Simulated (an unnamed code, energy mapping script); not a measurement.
# SrMn2As2: energy mapping under LDA, part 2 of 2

Wanted: the magnetic order of SrMn2As2, its couplings and an estimate of its ordering temperature, by LDA.

LDA; plane waves, collinear spin, no spin–orbit coupling.

So far. Step 5 (Run 4 (compensated +−−+; cell B, 10 atoms)): The run ends antiferromagnetic, 120.75 meV a magnetic atom below the parallel order of its cell (energies taken at zero occupation width, not the printed F). Step 6 (Compensated +−+− start in cell B (10 atoms)): The run ends antiferromagnetic, 41.55 meV a magnetic atom below the parallel order of its cell (energies taken at zero occupation width, not the printed F).

In doubt: warnings of the run leave room for a lower electronic state (steps 7, 8, 9), so energies may not be the lowest and differences between runs may mislead.

## Step 7: Uncompensated +++− start in cell B (10 atoms)

This order reverses 1.5 of the 3 neighbours at 2.88 Å, 2 of the 6 neighbours at 4.08 Å and 1.5 of the 3 neighbours at 4.99 Å, counted for an average magnetic atom.

Contents of input.yaml:

```yaml
crystal:
  lattice:
    - [4.076309988, 0.0, 0.0]
    - [0.0, 7.060376006, 0.0]
    - [0.0, 0.0, 7.351467]
  atoms:
    - { symbol: Sr, position: [0.0, 0.0, 0.0] }
    - { symbol: Sr, position: [0.5, 0.5, 0.0] }
    - { symbol: Mn, position: [0.500000001, 0.166666666, 0.387683], spin: 3.5 }
    - { symbol: Mn, position: [0.0, 0.666666667, 0.387683], spin: 3.5 }
    - { symbol: Mn, position: [0.0, 0.333333334, 0.612317], spin: 3.5 }
    - { symbol: Mn, position: [0.5, 0.833333333, 0.612317], spin: -3.5 }
    - { symbol: As, position: [0.500000001, 0.166666666, 0.717957] }
    - { symbol: As, position: [0.0, 0.666666667, 0.717957] }
    - { symbol: As, position: [0.0, 0.333333334, 0.282043] }
    - { symbol: As, position: [0.5, 0.833333333, 0.282043] }
magnetization:
  spin_polarized: true
kpoints:
  mp_grid: { grid: [7, 5, 4] }
hamiltonian:
  xc: lda
scf:
  occupations: { method: fermi_dirac, width: 0.1 }
output:
  eigenvalues: true
```

On the command line:

```bash
$ dft run input.yaml --threads 4 --pin off --max-ram 8192MiB --backend cpu --events-out ev --progress --plain --runs-dir out
```

Numbers of over 12 decimals in the logs are rounded to 6 here.

The program printed:

```text
[...]
Crystal: 10 atoms, lattice volume = 211.577 Å³
Basis set: ecut = 420 eV, 4131 PW (Γ)
Bands: 93, of which v1, the nominal top of the filled ones, is band 70 counted from 1 (69 counted from 0)
Symmetry: 2 space group operations
[...]
k-points: 44 of 140 (time reversal used)
[...]
Starting moments: Σ|m| = 14 μB on 4 of 10 sites
[...]
k-point 0 ↑: bands = [... 66 lower, 9.3693, 9.5477, 9.6847, 9.9718, 10.1666, 10.5496, 10.7034, 11.3109, ... 19 higher]
  k-point 1 ↑: bands = [... 66 lower, 9.3537, 9.4690, 9.8366, 9.9599, 10.2211, 10.4843, 10.7574, 11.2505, ... 19 higher]
  k-point 2 ↑: bands = [... 66 lower, 9.3370, 9.4241, 9.8101, 9.9579, 10.2365, 10.5998, 10.7969, 11.1672, ... 19 higher]
  k-point 43 ↓: bands = [... 66 lower, 10.3720, 10.5599, 10.7698, 11.0450, 11.2132, 11.3994, 11.4908, 11.6100, ... 19 higher]
[key lines of the parts left out:]
SCF converged after 18 iterations
Magnetization: 5.9961 μB (72.9980 up, 67.0020 down)
Free energy (F): -41352.164519 eV
Fermi energy:    10.584203 eV
```

Elapsed: 97 s, on 4 threads of Arm Neoverse V2, shared host; peak memory 1.5 GiB.

The run ends ferrimagnetic, 86.97 meV a magnetic atom below the parallel order of its cell (energies taken at zero occupation width, not the printed F).

## Step 8: Order 7: parallel, cell C of 10 atoms

A new cell needs its own zero of energy.

This run holds the same structure in another cell (b 7.060 → 4.076 Å, c 7.351 → 14.703 Å, γ 90.0 → 120.0°).

Contents of input.yaml:

```yaml
crystal:
  lattice:
    - [4.076309988, 0.0, 0.0]
    - [-2.038154994, 3.530188003, 0.0]
    - [0.0, 0.0, 14.702934]
  atoms:
    - { symbol: Sr, position: [0.0, 0.0, 0.0] }
    - { symbol: Sr, position: [0.0, 0.0, 0.5] }
    - { symbol: Mn, position: [0.666666667, 0.333333333, 0.1938415], spin: 3.5 }
    - { symbol: Mn, position: [0.666666667, 0.333333333, 0.6938415], spin: 3.5 }
    - { symbol: Mn, position: [0.333333333, 0.666666667, 0.3061585], spin: 3.5 }
    - { symbol: Mn, position: [0.333333333, 0.666666667, 0.8061585], spin: 3.5 }
    - { symbol: As, position: [0.666666667, 0.333333333, 0.3589785] }
    - { symbol: As, position: [0.666666667, 0.333333333, 0.8589785] }
    - { symbol: As, position: [0.333333333, 0.666666667, 0.1410215] }
    - { symbol: As, position: [0.333333333, 0.666666667, 0.6410215] }
magnetization:
  spin_polarized: true
kpoints:
  mp_grid: { grid: [9, 9, 2] }
hamiltonian:
  xc: lda
scf:
  occupations: { method: fermi_dirac, width: 0.1 }
output:
  eigenvalues: true
```

The program printed:

```text
[...]
Crystal: 10 atoms, lattice volume = 211.577 Å³
Basis set: ecut = 420 eV, 4129 PW (Γ)
Bands: 93, of which v1, the nominal top of the filled ones, is band 70 counted from 1 (69 counted from 0)
Symmetry: 24 space group operations
[...]
k-points: 24 of 162
[...]
Starting moments: Σ|m| = 14 μB on 4 of 10 sites
[...]
k-point 0 ↑: bands = [... 66 lower, 9.4629, 9.4629, 9.5135, 9.5135, 10.5549, 11.3947, 11.3947, 11.6779, ... 19 higher]
  k-point 1 ↑: bands = [... 66 lower, 9.4885, 9.4885, 9.4885, 9.4885, 10.9635, 10.9635, 11.4870, 11.4870, ... 19 higher]
  k-point 2 ↑: bands = [... 66 lower, 9.4409, 9.4526, 9.4586, 9.4770, 10.6424, 10.8081, 11.1930, 11.2820, ... 19 higher]
  k-point 23 ↓: bands = [... 66 lower, 10.6463, 10.6463, 11.3434, 11.3434, 11.5954, 11.5954, 11.5954, 11.5954, ... 19 higher]
[key lines of the parts left out:]
SCF converged after 14 iterations
Magnetization: 10.7549 μB (75.3774 up, 64.6226 down)
Free energy (F): -41351.848861 eV
Fermi energy:    10.542604 eV
```

The job ended after 20 s (4 threads; peak memory 1.1 GiB; 78 s of CPU time).

The run ends ferromagnetic. For each magnetic atom its energy differs from the parallel run of the first cell by 0.00 meV, an error that one common reference would have brought in.

## Step 9: Order 8: compensated +−+−, cell C of 10 atoms

This order reverses 0 of the 3 neighbours at 2.88 Å, 0 of the 6 neighbours at 4.08 Å and 0 of the 3 neighbours at 4.99 Å, counted for an average magnetic atom.

Edit input.yaml of step 8 so:

```diff
@@ -9,5 +9,5 @@
     - { symbol: Mn, position: [0.666666667, 0.333333333, 0.1938415], spin: 3.5 }
-    - { symbol: Mn, position: [0.666666667, 0.333333333, 0.6938415], spin: 3.5 }
+    - { symbol: Mn, position: [0.666666667, 0.333333333, 0.6938415], spin: -3.5 }
     - { symbol: Mn, position: [0.333333333, 0.666666667, 0.3061585], spin: 3.5 }
-    - { symbol: Mn, position: [0.333333333, 0.666666667, 0.8061585], spin: 3.5 }
+    - { symbol: Mn, position: [0.333333333, 0.666666667, 0.8061585], spin: -3.5 }
     - { symbol: As, position: [0.666666667, 0.333333333, 0.3589785] }
```

The program printed:

```text
[...]
Crystal: 10 atoms, lattice volume = 211.577 Å³
Basis set: ecut = 420 eV, 4129 PW (Γ)
Bands: 93, of which v1, the nominal top of the filled ones, is band 70 counted from 1 (69 counted from 0)
Symmetry: 12 space group operations
[...]
k-points: 24 of 162
[...]
Starting moments: Σ|m| = 14 μB on 4 of 10 sites
[...]
k-point 0 ↑: bands = [... 66 lower, 10.4429, 11.0146, 11.3796, 11.5623, 11.5623, 11.6293, 11.6293, 11.9467, ... 19 higher]
  k-point 1 ↑: bands = [... 66 lower, 10.4439, 10.9454, 11.4756, 11.5270, 11.5270, 11.6284, 11.6284, 11.7255, ... 19 higher]
  k-point 2 ↑: bands = [... 66 lower, 10.3938, 10.9265, 11.1582, 11.2084, 11.4062, 11.4140, 11.5438, 11.5959, ... 19 higher]
  k-point 23 ↓: bands = [... 66 lower, 9.3665, 9.9110, 10.1452, 10.1452, 10.3582, 10.7319, 10.7319, 11.1952, ... 19 higher]
[key lines of the parts left out:]
SCF converged after 13 iterations
Magnetization: 0.0000 μB (70.0000 up, 70.0000 down)
Free energy (F): -41351.919154 eV
Fermi energy:    10.539756 eV
```

Run time: 15 s. Hardware: 4 threads; peak memory 1.1 GiB.

The run ends antiferromagnetic, 20.84 meV a magnetic atom below the parallel order of its cell (energies taken at zero occupation width, not the printed F).

## Step 10: From energies to couplings

Each energy difference is a sum of couplings weighted by the pairs that the order reverses. A few near shells are fitted to the differences by least squares. Energies are those extrapolated to zero occupation width, not the free energies F.

The orders that converged (zero: parallel moments in the same cell):

| order | atoms | energy (meV a magnetic atom) | moments (μB) | moments kept as typed | opposed neighbours at 2.88, 4.08, 4.99 Å |
| --- | --- | --- | --- | --- | --- |
| parallel in cell A | 5 | 0.00 | 2.55 | yes | 0, 0, 0 |
| compensated +− in cell A | 5 | -209.10 | 3.11 | yes | 3, 0, 3 |
| parallel in cell B | 10 | 0.00 | 2.55 | yes | 0, 0, 0 |
| compensated +−−+ in cell B | 10 | -120.75 | 3.11 | yes | 2, 4, 0 |
| compensated +−+− in cell B | 10 | -41.55 | 2.93 | yes | 1, 4, 3 |
| uncompensated +++− in cell B | 10 | -86.97 | 2.69 to 2.98 | yes | 1.5, 2, 1.5 |
| parallel in cell C | 10 | 0.00 | 2.55 | yes | 0, 0, 0 |
| compensated +−+− in cell C | 10 | -20.84 | 2.59 | yes | 0, 0, 0 |

Fitted to E = −Σ J e·e over ordered pairs of unit vectors (J > 0 favours parallel moments):

| pair | distance (Å) | neighbours | J (meV) |
| --- | --- | --- | --- |
| Mn–Mn | 2.88 | 3 | -32.4 |
| Mn–Mn | 4.08 | 6 | 3.00 |
| Mn–Mn | 4.99 | 3 | 1.24 |
| Mn–Mn | 6.17 | 3 | -3.47 |

Limits of this fit: moments change by up to 22 % between orders; near shells that these orders cannot separate enter the values.

## Step 11: Against another level

The first set of orders, under PBE, took 18 min of CPU time summed over its finished orders (seed run apart), these 17 min.

| quantity | this set | first set |
| --- | --- | --- |
| J at 2.88 Å, meV | -32.4 | -41.8 |
| J at 4.08 Å, meV | 3.00 | -0.288 |
| J at 4.99 Å, meV | 1.24 | 2.17 |
| J at 6.17 Å, meV | -3.47 | -4.64 |

The coupling that led in the first set goes from -41.8 to -32.4 meV.

## Step 12: What came out

```json
{"lowest order tried": "compensated +− in cell A", "largest fitted value (a combination of shells), Mn–Mn at 2.88 Å": "-32.4 meV"}
```

In words: Of the orders tried, SrMn2As2 prefers the order “compensated +− in cell A” under LDA, with 3 of 3 neighbours at 2.88 Å, 0 of 6 neighbours at 4.08 Å and 3 of 3 neighbours at 4.99 Å opposed. The coupling at 2.88 Å is 0.77 times that of the first set, at 0.96 times the CPU time. The largest fitted coupling is the Mn–Mn pair at 2.88 Å, antiferromagnetic at -32 meV. The orders also reverse pairs at 6.44 and 7.06 Å, which are not fitted, so the fitted values hold their part too. The 5 differences hold only 4 independent equations for a pair model, so the fit of 4 couplings has none to spare and its small miss tests the pair form alone. In the fitted orders moments change by up to 22 % against the parallel run of the same cell, so a model of fixed spins is doubtful here. Every order is gapless on its mesh at this level. In a metal exchange reaches farther, and a short model of fixed moments is less apt. With a near shell that the orders cannot separate, no temperature is given.

[Logs and program files are shortened in this print: banners, set-up blocks, solver, clock and traceback lines can be left out without a mark of their own.]

[Logs are printed without paths, hosts, clocks, repeated set-up lines and the standing remarks that a program may print on its own settings, such as how far it seeks lower states.]

[Hosts, paths, dates, database ids (printed as entryN), source tags and the programs' standing remarks are cut or masked in the printed files.]

[Where a cell is said to come from a database of computed structures, the database is the Materials Project.]
